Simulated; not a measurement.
# V_Na (0) in a 56-atom cell of Na2WO4 (Fd-3m)

Wanted: the geometry of V_Na at charge 0 in Na2WO4 (Fd-3m), and the states that it brings. We take a cell of 56 host atoms with 1 Na taken out.

Main program and level: unnamed code; plane-wave PAW DFT, PBEsol and r2SCAN; relaxation and single points of a defect supercell.

### 1. Starting point

The cell holds 55 atoms: 15 Na, 8 W and 32 O. Cell: a = 9.109 Å, b = 9.109 Å, c = 9.109 Å, α = 90.0°, β = 90.0°, γ = 90.0°. It derives from Na2WO4 (space group Fd-3m). Nearest the centre at fractional (0.875, 0.375, 0.625): O46 at 2.39 Å, O38 at 2.39 Å, O27 at 2.39 Å, O42 at 2.39 Å, O54 at 2.39 Å, O28 at 2.39 Å, Na3 at 3.22 Å, Na14 at 3.22 Å.

Screening for the image-charge correction: ε∞ = 2.87, ε0 = 6.09, from a response run on this crystal (DFPT, PBEsol) at that run's own cell.

The cell's shortest repeat is 9.1 Å.

The total moment is held at 1 μB.

### 2. Relaxing the atoms, PBEsol

Each atom starts 0.05 Å or so off its site in a random direction: a symmetric start keeps its symmetry, and would miss off-centre moves and Jahn–Teller distortions. Forces are taken at one point at (¼, ¼, ¼). The electron count is odd, so at least one spin is unpaired; this run locks the moment at 1 μB.

The input, q0_M1.relax/input.yaml:

```yaml
crystal:
  lattice:
    - [9.1091061, 0.0, 0.0]
    - [0.0, 9.1091061, 0.0]
    - [0.0, 0.0, 9.1091061]
  atoms:
    - { symbol: Na, position: [0.125, 0.375, 0.375] }
    - { symbol: Na, position: [0.125, 0.875, 0.875] }
    - { symbol: Na, position: [0.625, 0.375, 0.875] }
    - { symbol: Na, position: [0.625, 0.875, 0.375] }
    - { symbol: Na, position: [0.375, 0.125, 0.375] }
    - { symbol: Na, position: [0.375, 0.625, 0.875] }
    - { symbol: Na, position: [0.875, 0.125, 0.875] }
    - { symbol: Na, position: [0.875, 0.625, 0.375] }
    - { symbol: Na, position: [0.375, 0.375, 0.125] }
    - { symbol: Na, position: [0.375, 0.875, 0.625] }
    - { symbol: Na, position: [0.875, 0.375, 0.625] }
    - { symbol: Na, position: [0.875, 0.875, 0.125] }
    - { symbol: Na, position: [0.125, 0.125, 0.125] }
    - { symbol: Na, position: [0.125, 0.625, 0.625] }
    - { symbol: Na, position: [0.625, 0.125, 0.625] }
    - { symbol: Na, position: [0.625, 0.625, 0.125] }
    - { symbol: W, position: [0.25, 0.25, 0.75] }
    - { symbol: W, position: [0.25, 0.75, 0.25] }
    - { symbol: W, position: [0.75, 0.25, 0.25] }
    - { symbol: W, position: [0.75, 0.75, 0.75] }
    - { symbol: W, position: [0.0, 0.0, 0.5] }
    - { symbol: W, position: [0.0, 0.5, 0.0] }
    - { symbol: W, position: [0.5, 0.0, 0.0] }
    - { symbol: W, position: [0.5, 0.5, 0.5] }
    - { symbol: O, position: [0.36328797, 0.13671203, 0.63671203] }
    - { symbol: O, position: [0.36328797, 0.63671203, 0.13671203] }
    - { symbol: O, position: [0.86328797, 0.13671203, 0.13671203] }
    - { symbol: O, position: [0.86328797, 0.63671203, 0.63671203] }
    - { symbol: O, position: [0.13671203, 0.36328797, 0.63671203] }
    - { symbol: O, position: [0.13671203, 0.86328797, 0.13671203] }
    - { symbol: O, position: [0.63671203, 0.36328797, 0.13671203] }
    - { symbol: O, position: [0.63671203, 0.86328797, 0.63671203] }
    - { symbol: O, position: [0.13671203, 0.13671203, 0.86328797] }
    - { symbol: O, position: [0.13671203, 0.63671203, 0.36328797] }
    - { symbol: O, position: [0.63671203, 0.13671203, 0.36328797] }
    - { symbol: O, position: [0.63671203, 0.63671203, 0.86328797] }
    - { symbol: O, position: [0.36328797, 0.36328797, 0.86328797] }
    - { symbol: O, position: [0.36328797, 0.86328797, 0.36328797] }
    - { symbol: O, position: [0.86328797, 0.36328797, 0.36328797] }
    - { symbol: O, position: [0.86328797, 0.86328797, 0.86328797] }
    - { symbol: O, position: [0.38671203, 0.11328797, 0.11328797] }
    - { symbol: O, position: [0.38671203, 0.61328797, 0.61328797] }
    - { symbol: O, position: [0.88671203, 0.11328797, 0.61328797] }
    - { symbol: O, position: [0.88671203, 0.61328797, 0.11328797] }
    - { symbol: O, position: [0.11328797, 0.38671203, 0.11328797] }
    - { symbol: O, position: [0.11328797, 0.88671203, 0.61328797] }
    - { symbol: O, position: [0.61328797, 0.38671203, 0.61328797] }
    - { symbol: O, position: [0.61328797, 0.88671203, 0.11328797] }
    - { symbol: O, position: [0.11328797, 0.11328797, 0.38671203] }
    - { symbol: O, position: [0.11328797, 0.61328797, 0.88671203] }
    - { symbol: O, position: [0.61328797, 0.11328797, 0.88671203] }
    - { symbol: O, position: [0.61328797, 0.61328797, 0.38671203] }
    - { symbol: O, position: [0.38671203, 0.38671203, 0.38671203] }
    - { symbol: O, position: [0.38671203, 0.88671203, 0.88671203] }
    - { symbol: O, position: [0.88671203, 0.38671203, 0.88671203] }
    - { symbol: O, position: [0.88671203, 0.88671203, 0.38671203] }
  supercell: [1, 1, 1]
  defects: [{ vacancy: 10 }]
basis:
  ecutwfc: 420
  xc_grid: 2
hamiltonian:
  xc: pbesol
kpoints:
  mp_grid: { grid: [1, 1, 1], shift: [0.25, 0.25, 0.25] }
magnetization:
  spin_polarized: true
  initial_magnetization: 1
  spin_locking: { lock_magnetization: hard }
scf:
  occupations: { method: fixed }
  max_iter: 80
output:
  forces: true
  charged_corrections: { epsilon: 2.87, static_epsilon: 6.09 }
relax:
  f_tol: 0.02
  max_steps: 80
  random_displacement: { amplitude: 0.05, seed: 203 }
checkpoint:
  write: "../q0_M1.relax.run"
  compress: false
  write_wavefunctions: true
  write_every: 100000
```

Command:

```
$ dft run input.yaml --threads 4 --pin off --max-ram 7536MiB --backend cpu --events-out ev --progress --plain --runs-dir out
```

Numbers of over 12 decimals in the logs are rounded to 6 here.

Log:

```text
[... repeated set-up lines and file paths are left out, and long positions are rounded to six places ...]
Engine: dft, aarch64-unknown-linux-gnu
Pseudopotentials: kind: paw
Pseudopotential: Na, paw, valence charge 9, recommended cutoff 420 eV (normal), Na.paw
Pseudopotential: W, paw, valence charge 14, recommended cutoff 420 eV (normal), W.paw
Pseudopotential: O, paw, valence charge 6, recommended cutoff 420 eV (normal), O.paw
Functional definition: PBEsol
  exchange = pbesol_x
  correlation = pbesol_c
Crystal: 55 atoms, lattice volume = 755.835 Å³
Basis set: ecut = 420 eV, 14771 PW (Γ), exchange–correlation on 128×128×128 points (8 copies of the dense FFT grid, shifted against one another)
Bands: 275, of which v1, the nominal top of the filled ones, is band 220 counted from 1 (219 counted from 0)
Symmetry: 1 space group operations
k-points: 1
Non-local potential: Na, projectors of the file, l = 0: 3, l = 1: 2, l = 2: 1
Non-local potential: W, projectors of the file, l = 0: 3, l = 1: 2, l = 2: 2, l = 3: 1
Non-local potential: O, projectors of the file, l = 0: 2, l = 1: 2, l = 2: 1
PAW form: soft (Blöchl's): semilocal exchange-correlation on the pseudo side does not see the compensation charge
PAW frozen core: Na, regenerated for the run's functional, and the local potential with it (the file was generated under x = pbe(κ = 0.804, μ = 0.219515), c = pbe(β = 0.066725))
PAW frozen core: W, regenerated for the run's functional, and the local potential with it (the file was generated under x = pbe(κ = 0.804, μ = 0.219515), c = pbe(β = 0.066725))
PAW frozen core: O, regenerated for the run's functional, and the local potential with it (the file was generated under x = pbe(κ = 0.804, μ = 0.219515), c = pbe(β = 0.066725))
PAW one-centre angular grid: Na, 110 points (default); XC on 64 Gauss nodes
PAW one-centre angular grid: W, 590 points (default); XC on 64 Gauss nodes
PAW one-centre angular grid: O, 110 points (default); XC on 64 Gauss nodes
Initial density: superposition of atomic densities (chi_scale 0.1, normalization cell, long waves kept (reshape's long-wave potential 0.44 eV rms))
Starting moments: Σ|m| = 1 μB on 55 of 55 sites
Initial wavefunctions: pseudopotential atomic-orbital guess
Functional: x = pbesol(κ = 0.804, μ = 0.123457), c = pbesol(β = 0.046)
SCF iter   1: F=—  HF=-122223.411770 eV  |F-HF|=—  |Δ(HF+E_count)|=         —  Δρ=5.83e-2 (↑5.58e-2 ↓5.83e-2)  dr2=1.77e2  dr2_m=3.28e-1  M=1.000 μB ∫|m|=1.070 μB  β_m=0.30  ethr=3.10e-3  ⟨swp⟩=5.0  Hψ=1518  notcnv=0  defer=102
preconditioner: auto → Resta (q_TF=auto, 2.492 Å⁻¹)  ε∞=3.7  [insulator: Δε(μ)=0.146 eV  Ē_g=13.031 eV  n_scr=202 (ndim 8)  ℏωp=21.6 eV  f_vac=0.009  ε∞_Penn≈3.7]
spin=Collinear: Resta preconditioning applied to the charge; magnetization (m = ρ↑ − ρ↓) channel mixes plain (no charge-response kernel on spin).
SCF iter   2: F=—  HF=-122187.839144 eV  |F-HF|=—  |Δ(HF+E_count)|=    3.56e1  Δρ=3.49e-2 (↑3.04e-2 ↓3.49e-2)  dr2=5.23e1  dr2_m=3.90e-1  M=1.000 μB ∫|m|=1.100 μB  β_m=0.43  ethr=3.10e-3  ⟨swp⟩=3.0  Hψ=950  notcnv=0  defer=102
SCF iter   3: F=—  HF=-122175.254461 eV  |F-HF|=—  |Δ(HF+E_count)|=    1.26e1  Δρ=3.07e-2 (↑1.64e-2 ↓3.07e-2)  dr2=1.99e1  dr2_m=6.82e-1  M=1.000 μB ∫|m|=1.172 μB  β_m=0.42  ethr=3.10e-3  ⟨swp⟩=4.0  Hψ=1507  notcnv=0  defer=94
SCF iter   4: F=—  HF=-122172.159570 eV  |F-HF|=—  |Δ(HF+E_count)|=    3.09e0  Δρ=1.92e-2 (↑9.62e-3 ↓1.92e-2)  dr2=7.33e0  dr2_m=3.89e-1  M=1.000 μB ∫|m|=1.167 μB  β_m=0.46  ethr=3.10e-3  ⟨swp⟩=3.5  Hψ=825  notcnv=0  defer=96
SCF iter   5: F=—  HF=-122171.644715 eV  |F-HF|=—  |Δ(HF+E_count)|=   5.15e-1  Δρ=2.09e-2 (↑8.67e-3 ↓2.09e-2)  dr2=7.45e0  dr2_m=3.99e-1  M=1.000 μB ∫|m|=1.204 μB  β_m=0.38  ethr=1.67e-3  ⟨swp⟩=3.5  Hψ=871  notcnv=0  defer=99
SCF iter   6: F=—  HF=-122170.784223 eV  |F-HF|=—  |Δ(HF+E_count)|=   8.60e-1  Δρ=1.49e-2 (↑3.43e-3 ↓1.49e-2)  dr2=3.11e0  dr2_m=3.61e-1  M=1.000 μB ∫|m|=1.254 μB  β_m=0.51  ethr=1.67e-3  ⟨swp⟩=2.5  Hψ=696  notcnv=0  defer=103
SCF iter   7: F=—  HF=-122170.758194 eV  |F-HF|=—  |Δ(HF+E_count)|=   2.60e-2  Δρ=1.25e-2 (↑4.49e-3 ↓1.25e-2)  dr2=2.40e0  dr2_m=2.02e-1  M=1.000 μB ∫|m|=1.199 μB  β_m=0.45  ethr=7.08e-4  ⟨swp⟩=2.0  Hψ=806  notcnv=0  defer=98
SCF iter   8: F=—  HF=-122170.612329 eV  |F-HF|=—  |Δ(HF+E_count)|=   1.46e-1  Δρ=9.69e-3 (↑1.86e-3 ↓9.69e-3)  dr2=1.11e0  dr2_m=1.45e-1  M=1.000 μB ∫|m|=1.206 μB  β_m=0.44  ethr=5.47e-4  ⟨swp⟩=2.5  Hψ=537  notcnv=0  defer=106
SCF iter   9: F=—  HF=-122170.567506 eV  |F-HF|=—  |Δ(HF+E_count)|=   4.48e-2  Δρ=4.31e-3 (↑9.41e-4 ↓4.31e-3)  dr2=2.43e-1  dr2_m=2.97e-2  M=1.000 μB ∫|m|=1.189 μB  β_m=0.45  ethr=2.52e-4  ⟨swp⟩=2.0  Hψ=539  notcnv=0  defer=106
SCF iter  10: F=—  HF=-122170.561550 eV  |F-HF|=—  |Δ(HF+E_count)|=   5.96e-3  Δρ=4.13e-3 (↑7.65e-4 ↓4.13e-3)  dr2=2.11e-1  dr2_m=2.85e-2  M=1.000 μB ∫|m|=1.196 μB  β_m=0.47  ethr=5.54e-5  ⟨swp⟩=3.5  Hψ=490  notcnv=0  defer=107
SCF iter  11: F=—  HF=-122170.553581 eV  |F-HF|=—  |Δ(HF+E_count)|=   7.97e-3  Δρ=4.85e-3 (↑4.27e-4 ↓4.85e-3)  dr2=2.65e-1  dr2_m=4.00e-2  M=1.000 μB ∫|m|=1.203 μB  β_m=0.41  ethr=4.81e-5  ⟨swp⟩=2.0  Hψ=474  notcnv=0  defer=107
SCF iter  12: F=—  HF=-122170.551702 eV  |F-HF|=—  |Δ(HF+E_count)|=   1.88e-3  Δρ=3.12e-3 (↑5.45e-4 ↓3.12e-3)  dr2=1.07e-1  dr2_m=1.51e-2  M=1.000 μB ∫|m|=1.195 μB  β_m=0.33  ethr=4.81e-5  ⟨swp⟩=2.5  Hψ=566  notcnv=0  defer=107
SCF iter  13: F=—  HF=-122170.548596 eV  |F-HF|=—  |Δ(HF+E_count)|=   3.11e-3  Δρ=1.79e-3 (↑3.20e-4 ↓1.79e-3)  dr2=2.93e-2  dr2_m=5.25e-3  M=1.000 μB ∫|m|=1.194 μB  β_m=0.44  ethr=2.43e-5  ⟨swp⟩=2.0  Hψ=597  notcnv=0  defer=106
SCF iter  14: F=—  HF=-122170.548460 eV  |F-HF|=—  |Δ(HF+E_count)|=   1.36e-4  Δρ=2.13e-3 (↑1.67e-4 ↓2.13e-3)  dr2=4.38e-2  dr2_m=7.69e-3  M=1.000 μB ∫|m|=1.194 μB  β_m=0.50  ethr=6.66e-6  ⟨swp⟩=1.5  Hψ=463  notcnv=0  defer=107
SCF iter  15: F=—  HF=-122170.548526 eV  |F-HF|=—  |Δ(HF+E_count)|=   6.66e-5  Δρ=2.06e-3 (↑1.97e-4 ↓2.06e-3)  dr2=5.02e-2  dr2_m=6.91e-3  M=1.000 μB ∫|m|=1.195 μB  β_m=0.38  ethr=6.66e-6  ⟨swp⟩=3.5  Hψ=473  notcnv=0  defer=107
SCF iter  16: F=—  HF=-122170.550351 eV  |F-HF|=—  |Δ(HF+E_count)|=   1.82e-3  Δρ=4.24e-3 (↑1.76e-4 ↓4.24e-3)  dr2=2.10e-1  dr2_m=3.02e-2  M=1.000 μB ∫|m|=1.201 μB  β_m=0.24  ethr=6.66e-6  ⟨swp⟩=2.0  Hψ=464  notcnv=0  defer=106  recentre
SCF iter  17: F=—  HF=-122170.547761 eV  |F-HF|=—  |Δ(HF+E_count)|=   2.59e-3  Δρ=6.53e-4 (↑1.00e-4 ↓6.53e-4)  dr2=4.58e-3  dr2_m=6.89e-4  M=1.000 μB ∫|m|=1.192 μB  β_m=0.33  ethr=6.66e-6  ⟨swp⟩=1.5  Hψ=464  notcnv=0  defer=99
[...]
SCF iter  12: F=—  HF=-122172.256382 eV  |F-HF|=—  |Δ(HF+E_count)|=   9.69e-6  Δρ=4.71e-5 (↑1.06e-5 ↓4.71e-5)  dr2=1.33e-5  dr2_m=4.88e-6  M=1.000 μB ∫|m|=1.236 μB  β_m=0.20  ethr=1.30e-8  ⟨swp⟩=1.5  Hψ=563  notcnv=0  defer=86
SCF iter  13: F=—  HF=-122172.256382 eV  |F-HF|=—  |Δ(HF+E_count)|=   3.86e-7  Δρ=1.57e-5 (↑8.26e-6 ↓1.57e-5)  dr2=1.47e-6  dr2_m=7.10e-7  M=1.000 μB ∫|m|=1.236 μB  β_m=0.40  ethr=3.03e-9  ⟨swp⟩=1.5  Hψ=563  notcnv=0  defer=86
SCF iter  14: F=—  HF=-122172.256382 eV  |F-HF|=—  |Δ(HF+E_count)|=   2.33e-7  Δρ=2.14e-5 (↑4.01e-6 ↓2.14e-5)  dr2=4.55e-6  dr2_m=7.33e-7  M=1.000 μB ∫|m|=1.236 μB  β_m=0.31  ethr=3.36e-10  ⟨swp⟩=2.0  Hψ=659  notcnv=0  defer=86  recentre
SCF iter  15: F=—  HF=-122172.256382 eV  |F-HF|=—  |Δ(HF+E_count)|=   5.05e-8  Δρ=2.07e-5 (↑2.70e-6 ↓2.07e-5)  dr2=3.14e-6  dr2_m=8.06e-7  M=1.000 μB ∫|m|=1.236 μB  β_m=0.27  ethr=3.36e-10  ⟨swp⟩=1.5  Hψ=489  notcnv=0  defer=86
SCF iter  16: F=—  HF=-122172.256382 eV  |F-HF|=—  |Δ(HF+E_count)|=   1.31e-9  Δρ=1.38e-5 (↑1.21e-6 ↓1.38e-5)  dr2=1.78e-6  dr2_m=3.24e-7  M=1.000 μB ∫|m|=1.236 μB  β_m=0.21  ethr=3.36e-10  ⟨swp⟩=1.0  Hψ=465  notcnv=0  defer=86
iter 17 did not close the SCF: its close was put off for a magnetic moment that had not settled (scf_convergence_deferred on its scf_iter line)
SCF iter  17: F=-122172.256382 eV  HF=-122172.256382 eV  |F-HF|=1.71e-8  |Δ(HF+E_count)|=   1.21e-8  Δρ=2.20e-6 (↑1.09e-6 ↓2.20e-6)  dr2=3.83e-8  dr2_m=1.05e-8  M=1.000 μB ∫|m|=1.236 μB  β_m=0.25  ethr=2.28e-11  ⟨swp⟩=2.0  Hψ=1462  notcnv=0
iter 18 did not close the SCF: its close was put off for a magnetic moment that had not settled (scf_convergence_deferred on its scf_iter line)
SCF iter  18: F=-122172.256382 eV  HF=-122172.256382 eV  |F-HF|=1.25e-8  |Δ(HF+E_count)|=  9.60e-10  Δρ=1.86e-6 (↑7.44e-7 ↓1.86e-6)  dr2=2.43e-8  dr2_m=6.83e-9  M=1.000 μB ∫|m|=1.236 μB  β_m=0.27  ethr=8.73e-12  ⟨swp⟩=1.0  Hψ=1023  notcnv=0
iter 19 did not close the SCF: its close was put off for a magnetic moment that had not settled (scf_convergence_deferred on its scf_iter line)
SCF iter  19: F=-122172.256382 eV  HF=-122172.256382 eV  |F-HF|=2.17e-8  |Δ(HF+E_count)|=   1.05e-9  Δρ=2.29e-6 (↑3.81e-7 ↓2.29e-6)  dr2=3.28e-8  dr2_m=9.30e-9  M=1.000 μB ∫|m|=1.236 μB  β_m=0.24  ethr=5.54e-12  ⟨swp⟩=1.0  Hψ=1024  notcnv=0
iter 20 did not close the SCF: its close was put off for a magnetic moment that had not settled (scf_convergence_deferred on its scf_iter line)
SCF iter  20: F=-122172.256382 eV  HF=-122172.256382 eV  |F-HF|=8.05e-9  |Δ(HF+E_count)|=  1.60e-10  Δρ=1.13e-6 (↑3.38e-7 ↓1.13e-6)  dr2=1.10e-8  dr2_m=2.60e-9  M=1.000 μB ∫|m|=1.236 μB  β_m=0.21  ethr=5.54e-12  ⟨swp⟩=1.0  Hψ=1045  notcnv=0
iter 21 did not close the SCF: its close was put off for a magnetic moment that had not settled (scf_convergence_deferred on its scf_iter line)
SCF iter  21: F=-122172.256382 eV  HF=-122172.256382 eV  |F-HF|=1.32e-9  |Δ(HF+E_count)|=    0.00e0  Δρ=4.75e-7 (↑2.22e-7 ↓4.75e-7)  dr2=2.13e-9  dr2_m=5.09e-10  M=1.000 μB ∫|m|=1.236 μB  β_m=0.30  ethr=2.51e-12  ⟨swp⟩=1.0  Hψ=1023  notcnv=0
SCF iter  22: F=-122172.256382 eV  HF=-122172.256382 eV  |F-HF|=5.97e-10  |Δ(HF+E_count)|=  1.31e-10  Δρ=3.90e-7 (↑1.04e-7 ↓3.90e-7)  dr2=1.02e-9  dr2_m=2.69e-10  M=1.000 μB ∫|m|=1.236 μB  ethr=1.00e-12  ⟨swp⟩=1.0  Hψ=1023  notcnv=0
SCF 7 converged in 22 iterations: F = -122172.256382 eV  dr2 = 1.02e-9
relax step   7: F+E_penalty+E_count = -122172.25638223 eV  Δ(F+E_penalty+E_count) = -9.824e-5 eV  max|allowed force component| = 9.560e-3 eV/Å  Δτ_max = 0.0027 Å  (22 SCF iters, accepted)
NSCF: frozen V_eff on 1 k-points
the band table was solved once a step of the walk had ended and its energy, with any forces and stress, was formed, with the checks that follow a solve (2196 applications of the Hamiltonian). They found nothing against the state; [...]
SCF converged after 22 iterations
Stability checked in part: among states of this total moment the steps that led to this state did not find it unstable. No probe was made; neither looks for a lower state of another moment (fixed_total_moment; see scf.lower_state_search)
Magnetization: 1.0000 μB (220.0000 up, 219.0000 down)
Absolute magnetization: 1.2362 μB (∫|ρ↑−ρ↓|, with the PAW one-centre terms)
Spin contamination: 0.0013 ħ² per cell (⟨S²⟩ above its minimum at these occupations)
Per-site moments (μB) at R_I (Å): [(6.275896592589047e-5, 0.959680), (4.986300099277086e-5, 0.980348), (5.766387467093154e-5, 0.959738), [... 52 left out ...]
Free energy (F): -122172.256382 eV
Harris-Foulkes:  -122172.256382 eV  (|F-HF|=5.97e-10)
Internal energy: -122172.256382 eV  (E = F + TS)
E sigma→0 (E₀):  -122172.256382 eV
Fermi energy:    4.108435 (↑ 4.066475, ↓ 4.108435) eV
--- Per-component energies (eV) ---
  E_band       = -5733.316762
  E_kinetic    = 10968.637129
  E_local      = -40151.894177  (includes V_loc(G=0)·N_el)
  E_nonlocal   = 3306.563577
  E_hartree    = 14244.718658
  E_xc         = -5008.886435
  E_vxc        = -5615.878277  (∫ρ·V_xc dr)
  E_paw        = -76157.003020  (= ΣΔE_a)
  E_vpaw       = -2730.261179  (= ΣTr[D̂ρ^β])
  E_aug_tail   = 0.078739  (compensation charges beyond the density's cutoff)
  E_ewald      = -29378.194811
  E_core_change = 3.723957  (= ΣΔE_core)
  E_smearing   = -0.000000  (= −TS)
  E_closure    = 0.000000  (closes the sum)
  Σ components = -122172.256382   (vs F -122172.256382, Δ=0.00e0)
--- Forces (eV/Å), atoms counted from 1 ---
  atom   1  Na    -0.00002889    -0.00051446    -0.00021999
  atom   2  Na     0.00048619    -0.00048191    -0.00083461
  atom   3  Na    -0.00019374     0.00037499     0.00054482
  [... 3 atoms left out ...]
  atom   7  Na     0.00075939     0.00016717    -0.00008963
  atom   8  Na    -0.00025975    -0.00050233    -0.00136903
  [... 5 atoms left out ...]
  atom  14  Na     0.00026133     0.00061632    -0.00210508
  [... 12 atoms left out ...]
  atom  27  O     -0.00051917     0.00013330     0.00144245
  atom  28  O      0.00460788    -0.00108171     0.00323443
  [... 9 atoms left out ...]
  atom  38  O     -0.00183016    -0.00320319    -0.00189391
  [... 3 atoms left out ...]
  atom  42  O      0.00154085    -0.00238557    -0.00255545
  [... 3 atoms left out ...]
  atom  46  O     -0.00226769     0.00042777    -0.00129471
  [... 7 atoms left out ...]
  atom  54  O      0.00145724     0.00320592     0.00128646
  [... 1 atom left out ...]
  max |Σ_I F_I| component: 3.27e-5 eV/Å
--- Band table (eV) ---
  k-point 0 ↑: bands = ["-68.7660", "-68.7657", "-68.7339", "-68.7330", [... 267 left out ...] "14.0912", "14.2848", "14.3402", "14.4387"]
  k-point 0 ↓: bands = ["-68.7693", "-68.7690", "-68.7405", "-68.7395", [... 267 left out ...] "14.0959", "14.2933", "14.3489", "14.4478"]
--- Relaxed structure (7 steps of the walk, 7 accepted, 0 SCFs on fresh bases) ---
  F+E_penalty+E_count = -122172.25638223 eV   max|allowed force component| = 9.560e-3 eV/Å
  atoms:
    - { symbol: Na, position: [0.114952, 0.370796, 0.383721] }
    - { symbol: Na, position: [0.124042, 0.874511, 0.873847] }
    - { symbol: Na, position: [0.635637, 0.379619, 0.865628] }
    [... 3 atoms left out ...]
    - { symbol: Na, position: [0.879666, 0.135593, 0.865711] }
    - { symbol: Na, position: [0.870939, 0.614897, 0.383832] }
    [... 5 atoms left out ...]
    - { symbol: Na, position: [0.635693, 0.135584, 0.619760] }
    [... 12 atoms left out ...]
    - { symbol: O, position: [0.862124, 0.652024, 0.637337] }
    - { symbol: O, position: [0.151720, 0.361663, 0.637475] }
    [... 9 atoms left out ...]
    - { symbol: O, position: [0.861992, 0.361846, 0.349632] }
    [... 3 atoms left out ...]
    - { symbol: O, position: [0.888592, 0.098499, 0.612089] }
    [... 3 atoms left out ...]
    - { symbol: O, position: [0.598780, 0.388616, 0.611942] }
    [... 7 atoms left out ...]
    - { symbol: O, position: [0.888597, 0.388634, 0.899819] }
    [... 1 atom left out ...]
```

The job ended after 6.2 min (4 threads of Arm Neoverse V1, shared host; peak memory 2.4 GiB; 24 min of CPU time).

Relaxation path:

```tsv
step	energy less that of the first step (eV)	largest force component (eV/Å)
1	0.0000	5.1330
2	-1.5284	1.0255
3	-1.6678	0.2605
4	-1.7040	0.1263
5	-1.7064	0.0337
6	-1.7068	0.0233
7	-1.7069	0.0096
```

The atoms that moved most (Å, from the sites as typed, ahead of the random displacement, the mean shift of all atoms taken out):

```tsv
atom	dx	dy	dz	length
Na14	0.095	0.095	-0.045	0.141
Na13	-0.094	-0.095	0.045	0.141
O27	-0.013	0.138	0.008	0.139
O42	0.014	-0.137	-0.008	0.138
O46	-0.135	0.015	-0.010	0.136
O28	0.134	-0.017	0.010	0.135
Na3	0.094	0.040	-0.083	0.132
Na8	-0.040	-0.094	0.083	0.132
```

The largest force component ends at 0.0096 eV/Å, within the tolerance of 0.02 eV/Å. The energy fell by 1.71 eV, counted from the randomly displaced start.

Neighbours of the ideal centre at the end:

```tsv
atom	distance (Å)
O54	2.509
O38	2.514
O46	2.522
O42	2.524
O28	2.526
O27	2.529
Na14	3.084
Na13	3.090
Na3	3.092
Na7	3.093
Na8	3.099
Na1	3.100
```

(Continued in part 2 of 2.)

[Logs are printed without paths, hosts, clocks, repeated set-up lines and the standing remarks that a program may print on its own settings, such as how far it seeks lower states.]

[Hosts, paths, dates, database ids (printed as entryN), source tags and the programs' standing remarks are cut or masked in the printed files.]

[A defect's name tells the site on which it was built; relaxed atoms can leave that site.]

[For some hosts the program warned that the k-mesh of the response run may be too coarse for force constants and the static dielectric constant; such warnings are not shown here.]
